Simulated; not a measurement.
**Fermi-contact shifts in NaCoF3**

How far does Co shift the 23Na and 19F resonances of NaCoF3 at 330 K?

Method: DFT, PBEsol+U, plane-wave PAW, default files (PAW set soft_2), collinear spin, scalar-relativistic.

## 1. The starting structure

The structure is orthorhombic, space group Pnma (No. 62). Conventional cell: a = 5.606 Å, b = 7.786 Å, c = 5.422 Å, α = 90.00°, β = 90.00°, γ = 90.00°. Nearest to Co lie 6 F at 2.04 Å. Nearest to Na lie 8 F at 2.27 to 2.76 Å. Nearest to F lie 2 Co at 2.04 Å and 3 Na at 2.30 to 2.76 Å. F has 2 Co at 2.04 Å and 2 Na at 2.27 to 2.38 Å nearest. Farther neighbours and most contacts between anions are not listed.

The cell is an entry of the Crystallography Open Database; it need not be the form that is stable at ambient conditions. The atoms were relaxed beforehand at this level of theory at fixed cell, with all moments parallel.

## 2. The ferromagnetic state

With all Co moments parallel, the spin density at each nucleus is that of the fully magnetised paramagnet. A Hubbard U holds the open shell closer to the ion than the plain functional does, which changes how much spin reaches the ligands.

The input, input.yaml:

```yaml
crystal:
  lattice:
    - [5.606, 0.0, 0.0]
    - [0.0, 7.786, 0.0]
    - [0.0, 0.0, 5.422]
  atoms:
    - { symbol: Co, position: [0.5, 0.5, 0.0], spin: 3.0 }
    - { symbol: Co, position: [0.5, 0.0, 0.0], spin: 3.0 }
    - { symbol: Co, position: [0.0, 0.5, 0.5], spin: 3.0 }
    - { symbol: Co, position: [0.0, 0.0, 0.5], spin: 3.0 }
    - { symbol: Na, position: [0.553748569, 0.25, 0.5140407348] }
    - { symbol: Na, position: [0.446251431, 0.75, 0.4859592652] }
    - { symbol: Na, position: [0.946251431, 0.75, 0.0140407348] }
    - { symbol: Na, position: [0.053748569, 0.25, 0.9859592652] }
    - { symbol: F, position: [0.1991766754, 0.5549744261, 0.1954005675] }
    - { symbol: F, position: [0.8008233246, 0.0549744261, 0.8045994325] }
    - { symbol: F, position: [0.3008233246, 0.4450255739, 0.6954005675] }
    - { symbol: F, position: [0.6991766754, 0.9450255739, 0.3045994325] }
    - { symbol: F, position: [0.8008233246, 0.4450255739, 0.8045994325] }
    - { symbol: F, position: [0.1991766754, 0.9450255739, 0.1954005675] }
    - { symbol: F, position: [0.6991766754, 0.5549744261, 0.3045994325] }
    - { symbol: F, position: [0.3008233246, 0.0549744261, 0.6954005675] }
    - { symbol: F, position: [0.9619161382, 0.25, 0.3944860907] }
    - { symbol: F, position: [0.0380838618, 0.75, 0.6055139093] }
    - { symbol: F, position: [0.5380838618, 0.75, 0.8944860907] }
    - { symbol: F, position: [0.4619161382, 0.25, 0.1055139093] }
magnetization:
  spin_polarized: true
kpoints:
  mp_grid: { grid: [4, 3, 4] }
scf:
  lower_state_search: "off"
  occupations: { method: fermi_dirac, width: 0.02 }
hamiltonian:
  xc: pbesol
  hubbard: [{ species: Co, l: d, u_eff: 3.3 }]
output:
  efg:
    contact_densities: true
    quadrupole_moments_barn: { Co: 0.42, Na: 0.104 }
  forces: false
  write_density: true
  write_potential: true
  elf: true
  volumetric_format: npy
```

Run with:

```bash
> dft run input.yaml --threads 4 --pin off --max-ram 16384MiB --backend cpu --events-out ev --progress --plain --runs-dir out
```

Numbers of over 12 decimals in the logs are rounded to 6 here.

What it wrote:

```text
[a pick of lines, long numbers rounded; other set-up, energy and force rows are left out]
Functional definition: PBEsol
Crystal: 20 atoms, lattice volume = 236.661 Å³
Basis set: ecut = 420 eV, 4611 PW (Γ)
Symmetry: 8 space group operations
Magnetic group: BNS 62.441 (UNI 539), of the structure as read, at distance tolerance 6.2e-5 Å
k-points: 18 of 48
Functional: x = pbesol(κ = 0.804, μ = 0.123457), c = pbesol(β = 0.046)
SCF iter   1: F=—  HF=-35971.211566 eV  |F-HF|=—  |Δ(HF+E_count)|=         —  Δρ=4.58e-1 (↑1.66e-1 ↓4.58e-1)  dr2=6.85e2  dr2_m=6.05e1  M=2.850 μB ∫|m|=2.852 μB  β_m=0.30  ethr=3.10e-3  ⟨swp⟩=6.0  Hψ=15928  notcnv=0  defer=13
preconditioner: auto → Kerker (q_TF=auto, 2.626 Å⁻¹)  [metal: Δε(μ)=0.003 eV  Ē_g=18.419 eV  σ=0.020 eV  W_gap=0.04  n_scr=66 (ndim 8)  ℏωp=29.4 eV  f_vac=0.016  D(μ)=51.68/eV (n_scr^D=1014)]
SCF iter   2: F=—  HF=-35885.014690 eV  |F-HF|=—  |Δ(HF+E_count)|=    8.62e1  Δρ=6.91e-2 (↑6.55e-2 ↓6.91e-2)  dr2=1.39e1  dr2_m=6.03e-1  M=12.000 μB ∫|m|=12.017 μB  β_m=0.30  ethr=3.10e-3  ⟨swp⟩=4.0  Hψ=10461  notcnv=0  defer=549
SCF iter   3: F=—  HF=-35881.620075 eV  |F-HF|=—  |Δ(HF+E_count)|=    3.39e0  Δρ=4.40e-2 (↑3.42e-2 ↓4.40e-2)  dr2=5.52e0  dr2_m=5.10e-1  M=12.000 μB ∫|m|=12.020 μB  β_m=0.30  ethr=3.10e-3  ⟨swp⟩=2.5  Hψ=8825  notcnv=0  defer=611
SCF iter   4: F=—  HF=-35882.815594 eV  |F-HF|=—  |Δ(HF+E_count)|=    1.20e0  Δρ=2.21e-2 (↑2.10e-2 ↓2.21e-2)  dr2=1.63e0  dr2_m=5.15e-1  M=12.000 μB ∫|m|=12.028 μB  β_m=0.30  ethr=2.94e-3  ⟨swp⟩=2.6  Hψ=8491  notcnv=0  defer=613
SCF iter   5: F=—  HF=-35883.475851 eV  |F-HF|=—  |Δ(HF+E_count)|=   6.60e-1  Δρ=3.25e-2 (↑9.65e-3 ↓3.25e-2)  dr2=8.94e-1  dr2_m=7.71e-1  M=12.000 μB ∫|m|=12.059 μB  β_m=0.65  ethr=8.67e-4  ⟨swp⟩=2.5  Hψ=8365  notcnv=0  defer=613
SCF iter   6: F=—  HF=-35885.971078 eV  |F-HF|=—  |Δ(HF+E_count)|=    2.50e0  Δρ=2.03e-2 (↑7.06e-3 ↓2.03e-2)  dr2=8.47e-1  dr2_m=1.79e-1  M=12.000 μB ∫|m|=12.079 μB  β_m=0.82  ethr=4.76e-4  ⟨swp⟩=2.5  Hψ=8011  notcnv=0  defer=595
SCF iter   7: F=—  HF=-35886.460944 eV  |F-HF|=—  |Δ(HF+E_count)|=   4.90e-1  Δρ=8.38e-3 (↑2.80e-3 ↓8.38e-3)  dr2=1.47e-1  dr2_m=3.90e-2  M=12.000 μB ∫|m|=12.075 μB  β_m=0.89  ethr=4.51e-4  ⟨swp⟩=2.4  Hψ=6378  notcnv=0  defer=595
SCF iter   8: F=—  HF=-35886.624076 eV  |F-HF|=—  |Δ(HF+E_count)|=   1.63e-1  Δρ=2.85e-3 (↑1.21e-3 ↓2.85e-3)  dr2=3.42e-2  dr2_m=3.65e-3  M=12.000 μB ∫|m|=12.073 μB  β_m=0.94  ethr=7.83e-5  ⟨swp⟩=2.9  Hψ=7384  notcnv=0  defer=595
SCF iter   9: F=—  HF=-35886.657667 eV  |F-HF|=—  |Δ(HF+E_count)|=   3.36e-2  Δρ=2.15e-3 (↑9.19e-4 ↓2.15e-3)  dr2=8.62e-3  dr2_m=2.06e-3  M=12.000 μB ∫|m|=12.072 μB  β_m=0.97  ethr=1.82e-5  ⟨swp⟩=3.0  Hψ=7588  notcnv=0  defer=595
SCF iter  10: F=—  HF=-35886.669785 eV  |F-HF|=—  |Δ(HF+E_count)|=   1.21e-2  Δρ=2.72e-3 (↑9.27e-4 ↓2.72e-3)  dr2=8.12e-3  dr2_m=3.47e-3  M=12.000 μB ∫|m|=12.073 μB  β_m=0.99  ethr=4.59e-6  ⟨swp⟩=2.1  Hψ=8026  notcnv=0  defer=595
[...]
SCF iter  25: F=—  HF=-35886.729065 eV  |F-HF|=—  |Δ(HF+E_count)|=   3.46e-4  Δρ=1.19e-4 (↑1.25e-5 ↓1.19e-4)  dr2=9.36e-6  dr2_m=7.05e-6  M=12.000 μB ∫|m|=12.074 μB  β_m=0.21  ethr=6.59e-9  ⟨swp⟩=2.3  Hψ=7183  notcnv=0  defer=592
SCF iter  26: F=—  HF=-35886.729381 eV  |F-HF|=—  |Δ(HF+E_count)|=   3.16e-4  Δρ=1.01e-4 (↑1.66e-5 ↓1.01e-4)  dr2=7.61e-6  dr2_m=5.13e-6  M=12.000 μB ∫|m|=12.074 μB  β_m=0.53  ethr=4.98e-9  ⟨swp⟩=2.5  Hψ=7178  notcnv=0  defer=592
SCF iter  27: F=—  HF=-35886.729939 eV  |F-HF|=—  |Δ(HF+E_count)|=   5.58e-4  Δρ=1.03e-4 (↑1.61e-5 ↓1.03e-4)  dr2=1.20e-5  dr2_m=5.50e-6  M=12.000 μB ∫|m|=12.074 μB  β_m=1.00  ethr=4.05e-9  ⟨swp⟩=3.1  Hψ=10503  notcnv=0  defer=592
SCF iter  28: F=—  HF=-35886.730063 eV  |F-HF|=—  |Δ(HF+E_count)|=   1.24e-4  Δρ=1.33e-4 (↑4.13e-5 ↓1.33e-4)  dr2=1.69e-5  dr2_m=8.47e-6  M=12.000 μB ∫|m|=12.074 μB  β_m=1.00  ethr=4.05e-9  ⟨swp⟩=3.1  Hψ=10489  notcnv=0  defer=592
SCF iter  29: F=—  HF=-35886.730091 eV  |F-HF|=—  |Δ(HF+E_count)|=   2.81e-5  Δρ=8.53e-5 (↑5.86e-5 ↓8.53e-5)  dr2=1.75e-5  dr2_m=2.05e-6  M=12.000 μB ∫|m|=12.074 μB  β_m=0.82  ethr=4.05e-9  ⟨swp⟩=2.4  Hψ=7142  notcnv=0  defer=592
SCF iter  30: F=—  HF=-35886.730094 eV  |F-HF|=—  |Δ(HF+E_count)|=   2.14e-6  Δρ=2.12e-5 (↑3.71e-6 ↓2.12e-5)  dr2=3.55e-7  dr2_m=2.35e-7  M=12.000 μB ∫|m|=12.074 μB  β_m=0.91  ethr=4.05e-9  ⟨swp⟩=2.0  Hψ=7182  notcnv=0  defer=592
SCF iter  31: F=—  HF=-35886.730096 eV  |F-HF|=—  |Δ(HF+E_count)|=   2.11e-6  Δρ=1.57e-5 (↑5.43e-6 ↓1.57e-5)  dr2=2.91e-7  dr2_m=1.14e-7  M=12.000 μB ∫|m|=12.074 μB  β_m=0.96  ethr=1.89e-10  ⟨swp⟩=2.3  Hψ=7187  notcnv=0  defer=592
SCF iter  32: F=—  HF=-35886.730099 eV  |F-HF|=—  |Δ(HF+E_count)|=   3.65e-6  Δρ=1.22e-5 (↑7.26e-6 ↓1.22e-5)  dr2=3.46e-7  dr2_m=5.02e-8  M=12.000 μB ∫|m|=12.074 μB  β_m=0.98  ethr=1.55e-10  ⟨swp⟩=2.2  Hψ=7135  notcnv=0  defer=592
SCF iter  33: F=—  HF=-35886.730102 eV  |F-HF|=—  |Δ(HF+E_count)|=   2.42e-6  Δρ=7.82e-6 (↑3.67e-6 ↓7.82e-6)  dr2=1.49e-7  dr2_m=2.49e-8  M=12.000 μB ∫|m|=12.074 μB  β_m=0.99  ethr=1.55e-10  ⟨swp⟩=2.3  Hψ=7156  notcnv=0  defer=592
[...]
electrostatic potential = -3379.562014 V   contact ρ = 114418.241003 e/Å³   contact ρ_s (e/Å³): all electrons -2.988756, valence +4.248505
  atom   2  Co V_zz =   +11.739996   η = 0.1510   by run symmetry: allowed   C_q = +119.2262 MHz
            electrostatic potential = -3379.562014 V   contact ρ = 114418.241003 e/Å³   contact ρ_s (e/Å³): all electrons -2.988756, valence +4.248505
  atom   3  Co V_zz =   +11.739996   η = 0.1510   by run symmetry: allowed   C_q = +119.2262 MHz
            electrostatic potential = -3379.562014 V   contact ρ = 114418.241003 e/Å³   contact ρ_s (e/Å³): all electrons -2.988756, valence +4.248505
  atom   4  Co V_zz =   +11.739996   η = 0.1510   by run symmetry: allowed   C_q = +119.2262 MHz
            electrostatic potential = -3379.562014 V   contact ρ = 114418.241003 e/Å³   contact ρ_s (e/Å³): all electrons -2.988756, valence +4.248505
  atom   5  Na V_zz =    -0.564969   η = 0.2425   by run symmetry: allowed   C_q = -1.4207 MHz
            electrostatic potential = -978.310610 V   contact ρ = 5875.679276 e/Å³   contact ρ_s (e/Å³): all electrons -0.000309, valence -0.000156
  atom   6  Na V_zz =    -0.564969   η = 0.2425   by run symmetry: allowed   C_q = -1.4207 MHz
            electrostatic potential = -978.310610 V   contact ρ = 5875.679276 e/Å³   contact ρ_s (e/Å³): all electrons -0.000309, valence -0.000156
  atom   7  Na V_zz =    -0.564969   η = 0.2425   by run symmetry: allowed   C_q = -1.4207 MHz
            electrostatic potential = -978.310610 V   contact ρ = 5875.679276 e/Å³   contact ρ_s (e/Å³): all electrons -0.000309, valence -0.000156
  atom   8  Na V_zz =    -0.564969   η = 0.2425   by run symmetry: allowed   C_q = -1.4207 MHz
            electrostatic potential = -978.310610 V   contact ρ = 5875.679276 e/Å³   contact ρ_s (e/Å³): all electrons -0.000309, valence -0.000156
  atom   9  F  V_zz =    +8.119925   η = 0.0432   by run symmetry: allowed
            electrostatic potential = -736.286595 V   contact ρ = 3108.997589 e/Å³   contact ρ_s (e/Å³): all electrons +0.788194, valence +0.950311
  atom  10  F  V_zz =    +8.119925   η = 0.0432   by run symmetry: allowed
            electrostatic potential = -736.286595 V   contact ρ = 3108.997589 e/Å³   contact ρ_s (e/Å³): all electrons +0.788194, valence +0.950311
  atom  11  F  V_zz =    +8.119925   η = 0.0432   by run symmetry: allowed
            electrostatic potential = -736.286595 V   contact ρ = 3108.997589 e/Å³   contact ρ_s (e/Å³): all electrons +0.788194, valence +0.950311
  atom  12  F  V_zz =    +8.119925   η = 0.0432   by run symmetry: allowed
            electrostatic potential = -736.286595 V   contact ρ = 3108.997589 e/Å³   contact ρ_s (e/Å³): all electrons +0.788194, valence +0.950311
  atom  13  F  V_zz =    +8.119925   η = 0.0432   by run symmetry: allowed
            electrostatic potential = -736.286595 V   contact ρ = 3108.997589 e/Å³   contact ρ_s (e/Å³): all electrons +0.788194, valence +0.950311
  atom  14  F  V_zz =    +8.119925   η = 0.0432   by run symmetry: allowed
            electrostatic potential = -736.286595 V   contact ρ = 3108.997589 e/Å³   contact ρ_s (e/Å³): all electrons +0.788194, valence +0.950311
  atom  15  F  V_zz =    +8.119925   η = 0.0432   by run symmetry: allowed
            electrostatic potential = -736.286595 V   contact ρ = 3108.997589 e/Å³   contact ρ_s (e/Å³): all electrons +0.788194, valence +0.950311
  atom  16  F  V_zz =    +8.119925   η = 0.0432   by run symmetry: allowed
            electrostatic potential = -736.286595 V   contact ρ = 3108.997589 e/Å³   contact ρ_s (e/Å³): all electrons +0.788194, valence +0.950311
  atom  17  F  V_zz =    +7.919173   η = 0.0546   by run symmetry: allowed
            electrostatic potential = -736.259577 V   contact ρ = 3108.964262 e/Å³   contact ρ_s (e/Å³): all electrons +0.766592, valence +0.929636
  atom  18  F  V_zz =    +7.919173   η = 0.0546   by run symmetry: allowed
            electrostatic potential = -736.259577 V   contact ρ = 3108.964262 e/Å³   contact ρ_s (e/Å³): all electrons +0.766592, valence +0.929636
  atom  19  F  V_zz =    +7.919173   η = 0.0546   by run symmetry: allowed
            electrostatic potential = -736.259577 V   contact ρ = 3108.964262 e/Å³   contact ρ_s (e/Å³): all electrons +0.766592, valence +0.929636
  atom  20  F  V_zz =    +7.919173   η = 0.0546   by run symmetry: allowed
            electrostatic potential = -736.259577 V   contact ρ = 3108.964262 e/Å³   contact ρ_s (e/Å³): all electrons +0.766592, valence +0.929636
--- Band table (eV; the first three rows and the last of 36) ---
  k-point 0 ↑: bands = ["-90.3439", "-90.3439", "-90.3438", "-90.3437", "-54.3278", "-54.3274", "-54.3272", "-54.3268", "-53.5060", "-53.5058", "-53.5054", "-53.5052", "-53.4463", "-53.4462", "-53.4453", "-53.4452", "-44.0268", "-44.0264", "-44.0261", "-44.0254", "-17.4080", "-17.2854", "-17.1024", "-17.0982", "-17.0740", "-17.0112", "-16.9151", "-16.8905", "-16.8804", "-16.8691", "-16.8426", "-16.8057", "-16.1218",  [...]
  k-point 1 ↑: bands = ["-90.3438", "-90.3438", "-90.3438", "-90.3438", "-54.3277", "-54.3273", "-54.3273", "-54.3269", "-53.5060", "-53.5059", "-53.5053", "-53.5052", "-53.4461", "-53.4460", "-53.4455", "-53.4454", "-44.0267", "-44.0264", "-44.0261", "-44.0256", "-17.3840", "-17.2332", "-17.2112", "-17.0764", "-17.0291", "-16.9787", "-16.9588", "-16.9528", "-16.8839", "-16.8786", "-16.8214", "-16.8069", "-16.1161",  [...]
  k-point 2 ↑: bands = ["-90.3438", "-90.3438", "-90.3438", "-90.3438", "-54.3275", "-54.3275", "-54.3271", "-54.3271", "-53.5059", "-53.5059", "-53.5053", "-53.5053", "-53.4458", "-53.4458", "-53.4457", "-53.4457", "-44.0264", "-44.0264", "-44.0260", "-44.0260", "-17.3148", "-17.3148", "-17.1023", "-17.1023", "-17.0564", "-17.0564", "-16.9238", "-16.9238", "-16.9152", "-16.9152", "-16.8109", "-16.8109", "-16.1105",  [...]
  k-point 17 ↓: bands = ["-87.0572", "-87.0572", "-87.0572", "-87.0572", "-50.7726", "-50.7726", "-50.7723", "-50.7723", "-50.4402", "-50.4402", "-50.4398", "-50.4398", "-50.4127", "-50.4127", "-50.4126", "-50.4126", "-44.0261", "-44.0261", "-44.0259", "-44.0259", "-17.1700", "-17.1700", "-17.0537", "-17.0537", "-16.8528", "-16.8528", "-16.8314", "-16.8314", "-16.7147", "-16.7147", "-16.6578", "-16.6578", "-16.1004", [...]
Occupation matrices written to <dir>
[key lines of the parts left out:]
SCF converged after 34 iterations
Magnetization: 12.0000 μB (100.0000 up, 88.0000 down)
Free energy (F): -35886.730103 eV
Fermi energy:    6.429935 eV
```

Elapsed: 31 s, on 4 threads of AMD EPYC 9R14 (Zen 4), shared host; peak memory 1.5 GiB; 1.9 min of CPU time.

The cell holds 12.00 μB on 4 Co, so S = 1.50. The contact field is B = (2μ₀/3) μB ρ_s, 7.769 T for 1 e/Å³, and A_iso = γB/(2πS) sums over all ions. The valence part leaves out the polarisation of the shells that the files keep in the core (H has none; for Li and Na most or all inner electrons count as valence):

```csv
site,atom,atoms in cell,links to Co,field (T),valence part (T),A_iso (MHz)
Na,5,4,"8 Co through links of 81 to 90° (8), 91 to 98° (4), 104° (2) and 115° (2)",-0.00240,-0.00121,-0.0180
F(1),9,8,bonded to 2 Co at 2.04 Å,6.12,7.38,164
F(2),17,4,bonded to 2 Co at 2.04 Å,5.96,7.22,159
```

Spin density in the ac plane at fractional y = 0.250, with atoms of Na and F within 0.2 Å of it.

Ten even steps from '0' (0.00 e/Å³) to '9' (0.15 e/Å³), each cell a mean:
```
0000000000000000
0000000000000000
0000000000000000
0000000000000000
0000000000000000
0000000000000000
0000000000000000
1000000000000012
7100000000000039
3000000000000013
0000000000000000
0000000000000000
0000001330000000
0000003971000000
0000001210000000
```
Columns run along a (5.6 Å), rows up along c (5.4 Å). Atoms in or near the plane, at fractional coordinates: Na at (0.55, 0.51), Na at (0.05, 0.99), F at (0.96, 0.39), F at (0.46, 0.11).

[end of part 1 of 2]

[Logs are printed without paths, hosts, clocks, repeated set-up lines and the standing remarks that a program may print on its own settings, such as how far it seeks lower states.]

[Hosts, paths, dates, database ids (printed as entryN), source tags and the programs' standing remarks are cut or masked in the printed files.]
